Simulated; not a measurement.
**The interstitial Li_i (void) in MgO (Fm-3m) at charge +1**

Wanted: the geometry of Li_i (void) at charge +1 in MgO (Fm-3m), and the states that it brings. We take a cell of 54 host atoms with 1 Li put in.

Program: an electronic-structure code. Level of theory: plane-wave PAW DFT, r2SCAN; relaxation and single points of a defect supercell at fixed charge in a uniform background. Results are calculated unless marked as measured.

### 1. Starting point

The cell holds 55 atoms: 27 Mg, 27 O and 1 Li. Its edges and angles: a = 8.925 Å, b = 8.925 Å, c = 8.925 Å, α = 60.0°, β = 60.0°, γ = 60.0°. It derives from MgO (space group Fm-3m). Nearest the centre at fractional (0.250, 0.250, 0.917): Li55 at 0.00 Å, Mg25 at 1.82 Å, O2 at 1.82 Å, Mg19 at 1.82 Å, O24 at 1.82 Å, O12 at 1.82 Å, Mg7 at 1.82 Å, Mg29 at 1.82 Å. The cell carries charge +1.

As a file:

```xyz
55
Lattice="0.0000 6.3112 6.3112 6.3112 0.0000 6.3112 6.3112 6.3112 0.0000" Properties=species:S:1:pos:R:3 pbc="T T T"
Mg    0.0000    0.0000    0.0000
O     2.1037    2.1037    2.1037
Mg    2.1037    2.1037    0.0000
O     4.2075    4.2075    2.1037
Mg    4.2075    4.2075    0.0000
O     6.3112    6.3112    2.1037
Mg    2.1037    0.0000    2.1037
O     4.2075    2.1037    4.2075
Mg    4.2075    2.1037    2.1037
O     6.3112    4.2075    4.2075
Mg    6.3112    4.2075    2.1037
O     8.4150    6.3112    4.2075
Mg    4.2075    0.0000    4.2075
O     6.3112    2.1037    6.3112
Mg    6.3112    2.1037    4.2075
O     8.4150    4.2075    6.3112
Mg    8.4150    4.2075    4.2075
O    10.5187    6.3112    6.3112
Mg    0.0000    2.1037    2.1037
O     2.1037    4.2075    4.2075
Mg    2.1037    4.2075    2.1037
O     4.2075    6.3112    4.2075
Mg    4.2075    6.3112    2.1037
O     6.3112    8.4150    4.2075
Mg    2.1037    2.1037    4.2075
O     4.2075    4.2075    6.3112
Mg    4.2075    4.2075    4.2075
O     6.3112    6.3112    6.3112
Mg    6.3112    6.3112    4.2075
O     8.4150    8.4150    6.3112
Mg    4.2075    2.1037    6.3112
O     6.3112    4.2075    8.4150
Mg    6.3112    4.2075    6.3112
O     8.4150    6.3112    8.4150
Mg    8.4150    6.3112    6.3112
O    10.5187    8.4150    8.4150
Mg    0.0000    4.2075    4.2075
O     2.1037    6.3112    6.3112
Mg    2.1037    6.3112    4.2075
O     4.2075    8.4150    6.3112
Mg    4.2075    8.4150    4.2075
O     6.3112   10.5187    6.3112
Mg    2.1037    4.2075    6.3112
O     4.2075    6.3112    8.4150
Mg    4.2075    6.3112    6.3112
O     6.3112    8.4150    8.4150
Mg    6.3112    8.4150    6.3112
O     8.4150   10.5187    8.4150
Mg    4.2075    4.2075    8.4150
O     6.3112    6.3112   10.5187
Mg    6.3112    6.3112    8.4150
O     8.4150    8.4150   10.5187
Mg    8.4150    8.4150    8.4150
O    10.5187   10.5187   10.5187
Li    7.3631    7.3631    3.1556
```

The host's dielectric constants go in as inputs: 3.24 for the electrons alone, 10.37 with the ions, from a response run on this crystal (DFPT, PBEsol) at that run's own cell.

The cell's shortest repeat is 8.9 Å.

### 2. Relaxing the atoms, r2SCAN

Random displacements of about 0.05 Å break the site symmetry at the start, so that the relaxation can reach a distorted minimum if there is one. Forces are taken at one point at (¼, ¼, ¼). The cell holds 1 electron fewer than the neutral one, with a uniform background that keeps it neutral on the whole.

qp1.relax/input.yaml reads:

```yaml
crystal:
  lattice:
    - [0.0, 2.10374764, 2.10374764]
    - [2.10374764, 0.0, 2.10374764]
    - [2.10374764, 2.10374764, 0.0]
  atoms:
    - { symbol: Mg, position: [0.0, 0.0, 0.0] }
    - { symbol: O, position: [0.5, 0.5, 0.5] }
  supercell: [3, 3, 3]
  defects: [{ interstitial: { symbol: Li, position: [0.25, 0.25, 0.916667] } }]
total_charge: 1
basis:
  ecutwfc: 500
  xc_grid: 2
hamiltonian:
  xc: r2scan
  pseudopotentials: { kind: paw, paw: { folder: soft_1 } }
kpoints:
  mp_grid: { grid: [1, 1, 1], shift: [0.25, 0.25, 0.25] }
scf:
  occupations: { method: fixed }
  max_iter: 100
output:
  forces: true
  charged_corrections: { epsilon: 3.24, static_epsilon: 10.37 }
relax:
  f_tol: 0.02
  max_steps: 80
  random_displacement: { amplitude: 0.05, seed: 1627 }
checkpoint:
  write: "../qp1.relax.run"
  compress: false
  write_wavefunctions: true
  write_every: 100000
```

The run is started by

```sh
$ dft run input.yaml --threads 4 --pin off --max-ram 7536MiB --backend cpu --events-out ev --progress --plain --runs-dir out
```

Numbers of over 12 decimals in the logs are rounded to 6 here.

The program printed:

```text
[... repeated set-up lines and file paths are left out, and long positions are rounded to six places ...]
Engine: dft, aarch64-unknown-linux-gnu
Pseudopotentials: kind: paw
Pseudopotential: Mg, paw, valence charge 10, recommended cutoff 500 eV (meta_gga), soft_1/Mg.paw
Pseudopotential: O, paw, valence charge 6, recommended cutoff 500 eV (meta_gga), soft_1/O.paw
Pseudopotential: Li, paw, valence charge 3, recommended cutoff 500 eV (meta_gga), soft_1/Li.paw
Functional definition: r2SCAN
  parameter k0 = 0.174
  parameter k1 = 0.065
  parameter a1 = 4.9479
  exchange = r2scan_x(k0 = k0, k1 = k1, a1 = a1)
  correlation = r2scan_c
Crystal: 55 atoms, lattice volume = 502.776 Å³
Basis set: ecut = 500 eV, 12675 PW (Γ), exchange–correlation on 144×144×144 points (8 copies of the dense FFT grid, shifted against one another)
Bands: 272, of which v1, the nominal top of the filled ones, is band 217 counted from 1 (216 counted from 0)
Symmetry: 1 space group operations
k-points: 1
Non-local potential: Mg, projectors of the file, l = 0: 3, l = 1: 2, l = 2: 1
Non-local potential: O, projectors of the file, l = 0: 2, l = 1: 2, l = 2: 1
Non-local potential: Li, projectors of the file, l = 0: 3, l = 1: 2, l = 2: 1
PAW form: soft (Blöchl's): semilocal exchange-correlation on the pseudo side does not see the compensation charge
PAW frozen core: Mg, regenerated for the run's functional (the file was generated under x = pbe(κ = 0.804, μ = 0.219515), c = pbe(β = 0.066725))
PAW frozen core: O, regenerated for the run's functional (the file was generated under x = pbe(κ = 0.804, μ = 0.219515), c = pbe(β = 0.066725))
PAW one-centre angular grid: Mg, 302 points (default); XC on 224 Gauss nodes
PAW one-centre angular grid: O, 302 points (default); XC on 160 Gauss nodes
PAW one-centre angular grid: Li, 302 points (default); XC on 295 of its mesh's 2161 points in the sphere
Initial density: superposition of atomic densities (chi_scale 0.1, normalization cell, long waves kept (reshape's long-wave potential 0.13 eV rms))
Initial wavefunctions: pseudopotential atomic-orbital guess
Functional: x = r2scan, c = r2scan; τ floored in thin density (d = 2e-4 eV/Å³)
SCF iter   1: F=—  HF=-67653.163626 eV  |F-HF|=—  |Δ(HF+E_count)|=         —  Δρ=8.56e-2  dr2=2.08e1  dr2_τ=1.92e0  ethr=3.10e-3  ⟨swp⟩=4.0  Hψ=782  notcnv=0  defer=53
preconditioner: auto → Resta (q_TF=auto, 2.662 Å⁻¹)  ε∞=3.0  [insulator: Δε(μ)=5.194 eV  Ē_g=17.143 eV  n_scr=168 (ndim 8)  ℏωp=24.3 eV  f_vac=0.000  ε∞_Penn≈3.0]
SCF iter   2: F=—  HF=-67659.551902 eV  |F-HF|=—  |Δ(HF+E_count)|=    6.39e0  Δρ=4.32e-2  dr2=6.08e0  dr2_τ=2.68e-1  ethr=3.10e-3  ⟨swp⟩=2.0  Hψ=488  notcnv=0  defer=47
SCF iter   3: F=—  HF=-67663.455997 eV  |F-HF|=—  |Δ(HF+E_count)|=    3.90e0  Δρ=9.49e-3  dr2=2.58e-1  dr2_τ=3.04e-2  ethr=1.40e-3  ⟨swp⟩=3.0  Hψ=420  notcnv=0  defer=53
SCF iter   4: F=—  HF=-67663.658955 eV  |F-HF|=—  |Δ(HF+E_count)|=   2.03e-1  Δρ=3.24e-3  dr2=4.18e-2  dr2_τ=5.39e-3  ethr=5.94e-5  ⟨swp⟩=2.0  Hψ=397  notcnv=0  defer=53
SCF iter   5: F=—  HF=-67663.655027 eV  |F-HF|=—  |Δ(HF+E_count)|=   3.93e-3  Δρ=8.27e-4  dr2=1.73e-3  dr2_τ=1.84e-4  ethr=9.63e-6  ⟨swp⟩=2.0  Hψ=336  notcnv=0  defer=53
SCF iter   6: F=—  HF=-67663.658192 eV  |F-HF|=—  |Δ(HF+E_count)|=   3.16e-3  Δρ=2.19e-4  dr2=1.57e-4  dr2_τ=1.94e-5  ethr=3.99e-7  ⟨swp⟩=2.0  Hψ=336  notcnv=0  defer=53
SCF iter   7: F=-67663.658214 eV  HF=-67663.658211 eV  |F-HF|=3.80e-6  |Δ(HF+E_count)|=   1.87e-5  Δρ=5.49e-5  dr2=7.95e-6  dr2_τ=1.39e-6  ethr=2.30e-9  ⟨swp⟩=2.0  Hψ=827  notcnv=0
SCF 1 converged in 7 iterations: F = -67663.658214 eV  dr2 = 7.95e-6
  greatest PAW one-centre occupation: 1.000 electrons in one spin orbital (limit 2), on the Li atom at site 54 (counted from 0), in its partial waves of l = 0
relax step   1: F+E_penalty+E_count = -67663.65821437 eV  Δ(F+E_penalty+E_count) = +0.000e0 eV  max|allowed force component| = 3.892e0 eV/Å  Δτ_max = 0.0000 Å  (7 SCF iters, dr2 threshold 1.00e-5 eV, accepted)
[... the SCF cycles and remarks between the steps are left out from here to the last step ...]
relax step   2: F+E_penalty+E_count = -67665.81284524 eV  Δ(F+E_penalty+E_count) = -2.155e0 eV  max|allowed force component| = 2.574e0 eV/Å  Δτ_max = 0.0826 Å  (6 SCF iters, dr2 threshold 1.00e-4 eV, accepted)
relax step   3: F+E_penalty+E_count = -67667.23003477 eV  Δ(F+E_penalty+E_count) = -1.417e0 eV  max|allowed force component| = 6.667e-2 eV/Å  Δτ_max = 0.1919 Å  (6 SCF iters, dr2 threshold 1.00e-4 eV, accepted)
SCF iter   1: F=—  HF=-67667.230972 eV  |F-HF|=—  |Δ(HF+E_count)|=         —  Δρ=5.47e-4  dr2=6.89e-4  dr2_τ=4.04e-3  ethr=2.77e-6  ⟨swp⟩=5.0  Hψ=562  notcnv=0  defer=53
SCF iter   2: F=—  HF=-67667.231000 eV  |F-HF|=—  |Δ(HF+E_count)|=   2.75e-5  Δρ=2.97e-4  dr2=2.06e-4  dr2_τ=1.88e-5  ethr=1.59e-7  ⟨swp⟩=2.0  Hψ=481  notcnv=0  defer=53
SCF iter   3: F=—  HF=-67667.231112 eV  |F-HF|=—  |Δ(HF+E_count)|=   1.12e-4  Δρ=5.93e-5  dr2=1.09e-5  dr2_τ=2.37e-6  ethr=4.75e-8  ⟨swp⟩=2.0  Hψ=440  notcnv=0  defer=50
SCF iter   4: F=—  HF=-67667.231669 eV  |F-HF|=—  |Δ(HF+E_count)|=   5.57e-4  Δρ=1.99e-5  dr2=8.06e-7  dr2_τ=1.29e-7  ethr=2.51e-9  ⟨swp⟩=2.0  Hψ=334  notcnv=0  defer=46
SCF iter   5: F=—  HF=-67667.231669 eV  |F-HF|=—  |Δ(HF+E_count)|=   6.67e-7  Δρ=6.31e-6  dr2=1.14e-7  dr2_τ=1.14e-8  ethr=2.30e-11  ⟨swp⟩=4.0  Hψ=817  notcnv=0
SCF iter   6: F=-67667.231669 eV  HF=-67667.231669 eV  |F-HF|=4.16e-9  |Δ(HF+E_count)|=   5.72e-8  Δρ=1.75e-6  dr2=1.03e-8  dr2_τ=1.31e-9  ethr=2.30e-11  ⟨swp⟩=4.0  Hψ=789  notcnv=0
SCF 4 converged in 6 iterations: F = -67667.231669 eV  dr2 = 1.03e-8
relax step   4: F+E_penalty+E_count = -67667.23166938 eV  Δ(F+E_penalty+E_count) = -1.635e-3 eV  max|allowed force component| = 1.977e-2 eV/Å  Δτ_max = 0.0055 Å  (6 SCF iters, accepted)
NSCF: frozen V_eff on 1 k-points
the band table was solved once a step of the walk had ended and its energy, with any forces and stress, was formed, with the checks that follow a solve (1123 applications of the Hamiltonian). They found nothing against the state; [...]
iter 1 solved again at ethr=2.34e-12 eV; its pass at ethr=3.10e-3 eV (dr2=1.02e-8 eV) is discarded
SCF iter   1: F=—  HF=-67667.231669 eV  |F-HF|=—  |Δ(HF+E_count)|=         —  Δρ=1.75e-6  dr2=1.03e-8  dr2_τ=1.31e-9  ethr=2.34e-12  ⟨swp⟩=2.0  Hψ=969  notcnv=0
SCF iter   2: F=-67667.231669 eV  HF=-67667.231669 eV  |F-HF|=5.09e-10  |Δ(HF+E_count)|=  3.35e-10  Δρ=4.97e-7  dr2=9.87e-10  dr2_τ=2.21e-10  ethr=2.34e-12  ⟨swp⟩=3.0  Hψ=580  notcnv=0
SCF 5 converged in 2 iterations: F = -67667.231669 eV  dr2 = 9.87e-10
NSCF: frozen V_eff on 1 k-points
the band table was solved once a step of the walk had ended and its energy, with any forces and stress, was formed, with the checks that follow a solve (792 applications of the Hamiltonian). They found nothing against the state; [...]
SCF converged after 2 iterations
Free energy (F): -67667.231669 eV
Harris-Foulkes:  -67667.231669 eV  (|F-HF|=5.09e-10)
Internal energy: -67667.231669 eV  (E = F + TS)
E sigma→0 (E₀):  -67667.231669 eV
Fermi energy:    7.746247 eV
--- Per-component energies (eV) ---
  E_band       = -8467.917671
  E_kinetic    = 6620.576927
  E_local      = -45744.345037  (includes V_loc(G=0)·N_el)
  E_nonlocal   = 6641.047852
  E_hartree    = 15209.856160
  E_xc         = -2668.981668
  E_vxc        = -3844.260292  (∫ρ·V_xc dr)
  E_paw        = -12694.220001  (= ΣΔE_a)
  E_vpaw       = -2805.884102  (= ΣTr[D̂ρ^β])
  E_aug_tail   = 0.007820  (compensation charges beyond the density's cutoff)
  E_vtau       = 245.226693  (kinetic-family band-sum trace: ∫τ·v_τ [+ j·A + Jᵃ·Aᵃ] dr)
  E_ewald      = -35029.603694
  E_core_change = -1.570028  (= ΣΔE_core)
  E_smearing   = -0.000000  (= −TS)
  E_closure    = 0.000000  (closes the sum)
  E_deformation_potential = 18.663581  (in the stress; not in F)
  Σ components = -67667.231669   (vs F -67667.231669, Δ=0.00e0)
--- Forces (eV/Å), atoms counted from 1 ---
  atom   1  Mg     0.01475909     0.00975477    -0.00132246
  atom   2  O     -0.00161379    -0.00024932    -0.00043513
  [... 3 atoms left out ...]
  atom   6  O     -0.00180380    -0.00180734    -0.00424181
  atom   7  Mg    -0.01382713     0.00908036     0.00099180
  atom   8  O     -0.00630485     0.00044937    -0.00499240
  [... 3 atoms left out ...]
  atom  12  O     -0.00815505     0.00115149    -0.00335630
  [... 6 atoms left out ...]
  atom  19  Mg    -0.00489234    -0.00726894    -0.00741615
  [... 4 atoms left out ...]
  atom  24  O     -0.00584115    -0.00458553    -0.00136278
  atom  25  Mg     0.00797981    -0.00392992     0.00379950
  [... 3 atoms left out ...]
  atom  29  Mg     0.00155039    -0.00126240    -0.00206142
  [... 25 atoms left out ...]
  atom  55  Li     0.00817446     0.01995018     0.01516003
  max |Σ_I F_I| component: 3.28e-2 eV/Å
--- Charged-cell corrections in eV (Makov–Payne, q = +1.000 e, ε = 10.370) ---
  F (periodic)     = -67667.231669  (uncorrected; the corrections below are reported, never added to it)
  E_corr1          = +0.252188  (monopole, q²α_M/2εL)
  F Makov-Payne    = -67666.979481  (F + E_corr1; no measured alignment; for a localised charge, not one spread in a band: unchecked)
  no potential alignment in this run, which stands beside a crystal: run the host's input off dft write-host-input, and read the two finished runs by dft place-levels (neither reads a slab, a wire or a sheet, whose cell leaves a vacuum)
--- Band table (eV) ---
  k-point 0: bands = ["-67.4074", "-67.3985", "-67.3959", "-67.3941", [... 264 left out ...] "21.2849", "21.2854", "21.3827", "21.5305"]
--- Relaxed structure (4 steps of the walk, 4 accepted, 0 SCFs on fresh bases) ---
  F+E_penalty+E_count = -67667.23166938 eV   max|allowed force component| = 1.977e-2 eV/Å
  atoms:
    - { symbol: Mg, position: [-1.470275427233221e-5, -0.001328, -0.000127] }
    - { symbol: O, position: [0.169010, 0.167920, 0.160469] }
    [... 3 atoms left out ...]
    - { symbol: O, position: [0.169141, 0.168089, 0.834995] }
    - { symbol: Mg, position: [-0.030391, 0.342976, 0.009906] }
    - { symbol: O, position: [0.167100, 0.500441, 0.167480] }
    [... 3 atoms left out ...]
    - { symbol: O, position: [0.168896, 0.493582, 0.834940] }
    [... 6 atoms left out ...]
    - { symbol: Mg, position: [0.344048, -0.031137, 0.009835] }
    [... 4 atoms left out ...]
    - { symbol: O, position: [0.494391, 0.167956, 0.835089] }
    - { symbol: Mg, position: [0.344337, 0.342781, 0.010072] }
    [... 3 atoms left out ...]
    - { symbol: Mg, position: [0.344007, 0.342679, 0.635800] }
    [... 25 atoms left out ...]
    - { symbol: Li, position: [0.250303, 0.249748, 0.916576] }
```

It took 44 s on 4 threads of Arm Neoverse V2, shared host; peak memory 1.5 GiB.

Step by step:

```csv
step,energy less that of the first step (eV),largest force component (eV/Å)
1,0.0000,3.8921
2,-2.1546,2.5739
3,-3.5718,0.0667
4,-3.5735,0.0198
```

The atoms that moved most (Å, from the sites as typed, ahead of the random displacement, the mean shift of all atoms taken out):

```csv
atom,dx,dy,dz,length
Mg25,0.129,0.132,0.130,0.226
Mg7,0.130,-0.131,-0.130,0.225
Mg29,-0.130,-0.129,0.128,0.223
Mg19,-0.128,0.128,-0.128,0.222
O24,0.025,-0.026,-0.026,0.045
O6,0.026,0.025,0.026,0.044
O2,-0.025,-0.026,0.024,0.043
O12,-0.024,0.023,-0.025,0.042
```

The largest force component ends at 0.0198 eV/Å, within the tolerance of 0.02 eV/Å. The energy fell by 3.57 eV, counted from the randomly displaced start.

Neighbours of Li55 at the end:

```csv
atom,distance (Å)
O12,1.777
O2,1.777
O24,1.779
O6,1.781
Mg25,2.045
Mg7,2.046
Mg29,2.046
Mg19,2.047
```

[end of part 1 of 2]

[Logs are printed without paths, hosts, clocks, repeated set-up lines and the standing remarks that a program may print on its own settings, such as how far it seeks lower states.]

[Hosts, paths, dates, database ids (printed as entryN), source tags and the programs' standing remarks are cut or masked in the printed files.]

[A defect's name tells the site on which it was built; relaxed atoms can leave that site.]

[For some hosts the program warned that the k-mesh of the response run may be too coarse for force constants and the static dielectric constant; such warnings are not shown here.]
